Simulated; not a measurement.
# Simulated XPS, UPS and emission spectra of CBrF3, part 3 of 4

Aim: the valence spectrum of CBrF3 from He I to hard X-rays, and which orbitals make each feature.

DFT, PBE, plane-wave PAW, default files, scalar-relativistic (the session's first sound run).

So far. Step 2 (Self-consistent run, DOS and bands): At this level the gap is 5.18 eV on the path. Step 3 (With PBEsol): At this level the gap is 5.16 eV on the path.

## (4) With r²SCAN

This step: DFT, r2SCAN, plane-wave PAW, default files, scalar-relativistic.

The run is repeated with r²SCAN on the same cell, to see how much the levels hang on the functional.

input.yaml reads:

```yaml
crystal:
  lattice:
    - [7.9616, 0.0, 0.0]
    - [0.0, 5.8533, 0.0]
    - [-3.0148630402, 0.0, 7.5675568613]
  atoms:
    - { symbol: Br, position: [0.6526, 0.6112, 0.2419] }
    - { symbol: Br, position: [0.3474, 0.1112, 0.2581] }
    - { symbol: Br, position: [0.3474, 0.3888, 0.7581] }
    - { symbol: Br, position: [0.6526, 0.8888, 0.7419] }
    - { symbol: F, position: [0.8255, 0.4452, 0.0408] }
    - { symbol: F, position: [0.1745, 0.9452, 0.4592] }
    - { symbol: F, position: [0.1745, 0.5548, 0.9592] }
    - { symbol: F, position: [0.8255, 0.0548, 0.5408] }
    - { symbol: F, position: [0.7244, 0.1859, 0.165] }
    - { symbol: F, position: [0.2756, 0.6859, 0.335] }
    - { symbol: F, position: [0.2756, 0.8141, 0.835] }
    - { symbol: F, position: [0.7244, 0.3141, 0.665] }
    - { symbol: F, position: [0.9601, 0.376, 0.3191] }
    - { symbol: F, position: [0.0399, 0.876, 0.1809] }
    - { symbol: F, position: [0.0399, 0.624, 0.6809] }
    - { symbol: F, position: [0.9601, 0.124, 0.8191] }
    - { symbol: C, position: [0.8023, 0.39, 0.1888] }
    - { symbol: C, position: [0.1977, 0.89, 0.3112] }
    - { symbol: C, position: [0.1977, 0.61, 0.8112] }
    - { symbol: C, position: [0.8023, 0.11, 0.6888] }
kpoints:
  mp_grid: { grid: [4, 4, 4] }
  band_path:
    path:
      - [0.0, 0.0, 0.0]
      - [0.0, 0.5, 0.0]
      - [0.0, 0.5, 0.5]
      - [0.0, 0.0, 0.5]
      - [0.0, 0.0, 0.0]
      - [-0.5, 0.0, 0.5]
      - [-0.5, 0.5, 0.5]
      - [0.0, 0.5, 0.0]
      - [-0.5, 0.5, 0.0]
      - [-0.5, 0.0, 0.0]
    npoints: 6
scf:
  occupations: { method: fermi_dirac, width: 0.02 }
  n_extra_bands: 40
hamiltonian:
  xc: r2scan
  pseudopotentials: { kind: paw }
output:
  forces: true
  stress: true
  dos:
    projected:
      site_lists:
        Br1: [0, 1, 2, 3]
        F5: [4, 5, 6, 7]
        F9: [8, 9, 10, 11]
        F13: [12, 13, 14, 15]
        C17: [16, 17, 18, 19]
    de: 0.05
    e_range: [-30, 12]
    nscf_kmesh: { grid: [6, 6, 6] }
  fatbands: true
```

On the command line:

```console
dft run input.yaml --threads 2 --pin off --max-ram 6144MiB --backend cpu --events-out ev --progress --plain --runs-dir out
```

Numbers of over 12 decimals in the logs are rounded to 6 here.

The log of the run:

```text
[...]
Crystal: 20 atoms, lattice volume = 352.661 Å³
Basis set: ecut = 500 eV, 8943 PW (Γ), exchange–correlation on 240×180×240 points (64 copies of the dense FFT grid, shifted against one another)
Bands: 104, of which v1, the nominal top of the filled ones, is band 64 counted from 1 (63 counted from 0)
Symmetry: 4 space group operations
[...]
k-points: 30 of 64
[...]
SCF iter   1: F=—  HF=-21888.596795 eV  |F-HF|=—  |Δ(HF+E_count)|=         —  Δρ=9.56e-3  dr2=3.02e-1  dr2_τ=1.38e0  ethr=1.77e-3  ⟨swp⟩=6.3  Hψ=14546  notcnv=0  defer=474
[...]
SCF iter   7: F=-21888.828945 eV  HF=-21888.828945 eV  |F-HF|=2.07e-8  |Δ(HF+E_count)|=   1.98e-6  Δρ=4.63e-6  dr2=5.26e-8  dr2_τ=4.72e-9  ethr=7.81e-11  ⟨swp⟩=11.9  Hψ=21358  notcnv=0
SCF 1 converged in 7 iterations: F = -21888.828945 eV  dr2 = 5.26e-8
[...]
SCF converged after 7 iterations
Free energy (F): -21888.828945 eV
[...]
Internal energy: -21888.828945 eV  (E = F + TS)
E sigma→0 (E₀):  -21888.828945 eV
Fermi energy:    2.450364 eV
[...]
--- Forces (eV/Å), atoms counted from 1 ---
  atom   1  Br    -0.31818333     0.32611822     0.10816891
  atom   2  Br     0.31818333     0.32611822    -0.10816891
  atom   3  Br     0.31818333    -0.32611822    -0.10816891
  atom   4  Br    -0.31818333    -0.32611822     0.10816891
  atom   5  F      0.23725387     0.13170581    -0.07343247
  atom   6  F     -0.23725387     0.13170581     0.07343247
  atom   7  F     -0.23725387    -0.13170581     0.07343247
  atom   8  F      0.23725387    -0.13170581    -0.07343247
  atom   9  F     -0.15271660    -0.24621127     0.02290500
  atom  10  F      0.15271660    -0.24621127    -0.02290500
  atom  11  F      0.15271660     0.24621127    -0.02290500
  atom  12  F     -0.15271660     0.24621127     0.02290500
  atom  13  F      0.48490192     0.03705011     0.37174867
  atom  14  F     -0.48490192     0.03705011    -0.37174867
  atom  15  F     -0.48490192    -0.03705011    -0.37174867
  atom  16  F      0.48490192    -0.03705011     0.37174867
  atom  17  C     -0.22972286    -0.26161445    -0.42468020
  atom  18  C      0.22972286    -0.26161445     0.42468020
  atom  19  C      0.22972286     0.26161445     0.42468020
  atom  20  C     -0.22972286     0.26161445    -0.42468020
  max |Σ_I F_I| component: 1.67e-16 eV/Å
--- Stress (GPa, compression-positive) ---
        2.272071      -0.000000       0.195508
       -0.000000       1.704386       0.000000
        0.195508       0.000000       1.216530
  P = ⅓ Tr σ = 1.7310 GPa (17.310 kbar)
--- Band table (eV; the first three rows and the last of 30) ---
  k-point 0: bands = [... 60 lower, -0.6236, -0.5359, -0.4708, -0.4686, 5.2651, 5.5901, 5.8845, 5.9713, ... 36 higher]
  k-point 1: bands = [... 60 lower, -0.5867, -0.5627, -0.5353, -0.4374, 5.2982, 5.5250, 5.9292, 5.9788, ... 36 higher]
  k-point 2: bands = [... 60 lower, -0.5904, -0.5904, -0.4771, -0.4771, 5.3960, 5.3960, 5.9779, 5.9779, ... 36 higher]
  k-point 29: bands = [... 60 lower, -0.6822, -0.6822, -0.5226, -0.5226, 5.5895, 5.5895, 5.7747, 5.7747, ... 36 higher]
```

It took 6 min on 2 threads of Arm Neoverse V1, shared host; peak memory 2.3 GiB; 12 min of CPU time.

Numbers from this step:

| Quantity | Value |
| --- | --- |
| free energy | -21888.8289 eV |
| Fermi energy | 2.450 eV |
| pressure | 1.731 GPa |
| gap on the k-mesh | 5.677 eV |
| share of occupied states in no projected shell | 0.0073 of the occupied states in the window |
| gap on the path | 5.667 eV |
| least direct gap on the path | 5.718 eV |
| valence top on path | 0.0096 eV |

The electronic bands at the labelled points (eV, zero at the valence-band maximum; v1 is the highest filled band, c1 the lowest empty one):

```
  point     v4     v3     v2     v1    c1    c2
      Γ  -0.21  -0.12  -0.06  -0.06  5.68  6.00
halfway  -0.35  -0.22  -0.05  -0.02  5.78  6.08
      Z  -0.32  -0.32  -0.02  -0.02  6.08  6.08
halfway  -0.33  -0.33  -0.07  -0.07  6.08  6.08
      D  -0.31  -0.31  -0.15  -0.15  6.08  6.08
halfway  -0.25  -0.25  -0.11  -0.11  5.89  5.89
      B  -0.18  -0.18  -0.07  -0.07  5.81  5.81
halfway  -0.17  -0.15  -0.12  -0.03  5.71  5.94
      Γ  -0.21  -0.12  -0.06  -0.06  5.68  6.00
halfway  -0.19  -0.12  -0.12  -0.03  5.76  5.98
      A  -0.16  -0.16  -0.07  -0.07  5.91  5.91
halfway  -0.23  -0.23  -0.09  -0.09  5.92  5.92
      E  -0.27  -0.27  -0.11  -0.11  6.00  6.00
halfway  -0.31  -0.31  -0.06  -0.06  6.04  6.04
      Z  -0.32  -0.32  -0.02  -0.02  6.08  6.08
halfway  -0.32  -0.32  -0.01  -0.01  6.05  6.05
     C2  -0.32  -0.32   0.00   0.00  6.03  6.03
halfway  -0.38  -0.22  -0.08   0.00  5.81  6.09
     Y2  -0.27  -0.12  -0.10  -0.08  5.77  6.08
```

Of the projections kept (Br s, Br p, F s, F p, C s, C p, not projected), the largest for each band there; the rest of the weight can lie on other orbitals:

```csv
point,v4,v3,v2,v1,c1,c2
Γ,Br p 0.92,Br p 0.94,Br p 0.96,Br p 0.94,Br p 0.40,Br p 0.40
Z,Br p 0.92,Br p 0.92,Br p 0.96,Br p 0.96,Br p 0.39,Br p 0.39
D,Br p 0.94,Br p 0.94,Br p 0.95,Br p 0.95,Br p 0.39,Br p 0.39
B,Br p 0.92,Br p 0.92,Br p 0.95,Br p 0.95,Br p 0.40,Br p 0.40
Γ,Br p 0.92,Br p 0.94,Br p 0.96,Br p 0.94,Br p 0.40,Br p 0.40
A,Br p 0.92,Br p 0.92,Br p 0.96,Br p 0.96,Br p 0.40,Br p 0.40
```

This run's widths, added to any smearing of the DOS itself: Gaussian 0.1 eV, Lorentzian 0.05 eV plus 0.03 an eV of depth. Table of intensity by binding energy, zero at the valence-band maximum; values in % of the maximum within 13 eV:

```
binding energy (eV)  21.2 eV  40.8 eV  400 eV  1486.7 eV  8047.8 eV
                 -1    0.454    0.235   0.528      0.441      0.468
                  0     55.3     7.82    44.7       55.4       55.2
                  1     2.37    0.861    2.32       2.25       2.27
                  2     2.84     2.60    3.78       2.17       2.20
                  3     21.7     45.9    45.4       7.08       2.39
                  4     30.1     59.4    59.9       11.1       5.12
                  5     22.1     48.1    47.2       6.77       1.93
                  6     1.21     2.07    2.45      0.830       1.20
                  7     6.11     6.94    9.64       5.91       12.5
                  8     9.55     15.2    20.1       7.10       7.66
                  9     3.17     5.27    7.29       2.62       2.83
                 10     1.17     2.20    4.59       2.40       3.81
                 11     6.72     14.1    35.1       19.5       31.1
                 12        -    0.922    2.33       1.50       3.02
                 13        -    0.498    1.72       1.60       4.38
                 14        -     1.22    6.74       8.14       25.6
                 15        -     1.89    11.1       13.8       43.7
                 16        -    0.305    1.55       1.69       4.97
                 17        -    0.164   0.801      0.743       1.89
                 18        -    0.122   0.648      0.522       1.10
                 19        -    0.108   0.660      0.481      0.821
                 20        -    0.108   0.782      0.535      0.753
                 21        -    0.123    1.05      0.692      0.833
                 22        -    0.164    1.61       1.04       1.12
                 23        -    0.271    2.94       1.88       1.89
                 24        -    0.629    7.29       4.63       4.48
                 25        -     3.10    37.1       23.5       22.4
                 26        -     5.83    69.6       44.1       42.0
                 27        -    0.869    10.2       6.49       6.21
```

Maxima picked by a test of local sharpness, so broad peaks and shoulders can be missing; peaks within 0.45 eV of a curve's cut are left out. Valence peaks, by row, the first 40 of 50 rows:

| photon energy (eV) | binding energy (eV) | height (% of the maximum within 13 eV) | main shell | its share (%) |
| --- | --- | --- | --- | --- |
| 21.2 | 8.336 | 39.49 | F 2p | 63.57 |
| 21.2 | 7.336 | 28.72 | F 2p | 36.14 |
| 21.2 | 4.786 | 32.65 | F 2p | 96.95 |
| 21.2 | 3.786 | 49.38 | F 2p | 89.73 |
| 21.2 | 3.086 | 31.54 | F 2p | 96.21 |
| 21.2 | 2.436 | 53.52 | Br 4p | 65.48 |
| 21.2 | 0.4362 | 100 | Br 4p | 97.12 |
| 21.2 | 0.0862 | 87.89 | Br 4p | 97.92 |
| 40.8 | 25.64 | 9.446 | F 2s | 61.64 |
| 40.8 | 14.59 | 6.406 | C 2p | 40.07 |
| 40.8 | 10.79 | 22.46 | F 2p | 82.88 |
| 40.8 | 8.336 | 65.89 | F 2p | 85.29 |
| 40.8 | 7.336 | 30.52 | F 2p | 76.12 |
| 40.8 | 4.786 | 71.06 | F 2p | 99.72 |
| 40.8 | 3.786 | 100 | F 2p | 99.2 |
| 40.8 | 3.086 | 68.15 | F 2p | 99.7 |
| 40.8 | 2.486 | 40.03 | F 2p | 84.73 |
| 40.8 | 0.4362 | 15.42 | Br 4p | 66.06 |
| 40.8 | 0.0862 | 12.39 | Br 4p | 72.89 |
| 400 | 25.64 | 113.1 | F 2s | 99.13 |
| 400 | 14.59 | 38.78 | Br 4s | 75.14 |
| 400 | 10.79 | 56.15 | F 2s | 47.46 |
| 400 | 8.336 | 85.91 | F 2p | 63.27 |
| 400 | 7.336 | 42.84 | F 2p | 52.45 |
| 400 | 4.786 | 69.7 | F 2p | 98.32 |
| 400 | 3.786 | 100 | F 2p | 95.94 |
| 400 | 3.086 | 66.8 | F 2p | 98.37 |
| 400 | 2.436 | 63.92 | F 2p | 51.17 |
| 400 | 0.4362 | 81.88 | Br 4p | 93.23 |
| 400 | 0.0862 | 71.1 | Br 4p | 95.15 |
| 1487 | 25.64 | 71.74 | F 2s | 99.79 |
| 1487 | 14.59 | 48.71 | Br 4s | 89.82 |
| 1487 | 10.79 | 31.17 | F 2s | 54.59 |
| 1487 | 8.336 | 27.11 | F 2s | 69.28 |
| 1487 | 7.336 | 28.43 | Br 4s | 53.55 |
| 1487 | 4.786 | 10.03 | F 2p | 87.37 |
| 1487 | 3.836 | 17.33 | F 2p | 69.37 |
| 1487 | 3.086 | 9.688 | F 2p | 86.75 |
| 1487 | 2.436 | 42.79 | Br 4p | 83.22 |
| 1487 | 0.4362 | 100 | Br 4p | 98.66 |

Spectra as before, but with a recipe of its own (widths, and in some runs the light), which changes peak heights and what is resolved: Gaussian 0.1 eV, Lorentzian 0.05 eV plus 0.03 times the binding energy, linear light, analyser at 0°, Fermi edge at 77 K; some photon energies differ too.

The two runs compared:

| quantity | this run | base run | difference |
| --- | --- | --- | --- |
| gap on the path (eV) | 5.6671 | 5.1807 | 0.486 |
| least direct gap on the path (eV) | 5.7181 | 5.2323 | 0.486 |
| gap on the k-mesh (eV) | 5.6767 | 5.1902 | 0.487 |

The two runs differ clearly in the gap on the path: 5.67 eV against 5.18 eV.

At this level the gap is 5.67 eV on the path.

(Continued in part 4 of 4.)

[Logs are printed without paths, hosts, clocks, repeated set-up lines and the standing remarks that a program may print on its own settings, such as how far it seeks lower states.]

[Hosts, paths, dates, database ids (printed as entryN), source tags and the programs' standing remarks are cut or masked in the printed files.]

[Maps of the electrostatic potential energy from the program leave out the sawtooth potential of an applied field or a dipole correction, so their vacuum need not be flat; work functions include it.]

[Peak lists hold at most the 14 tallest peaks of each spectrum; further lines can be left out.]
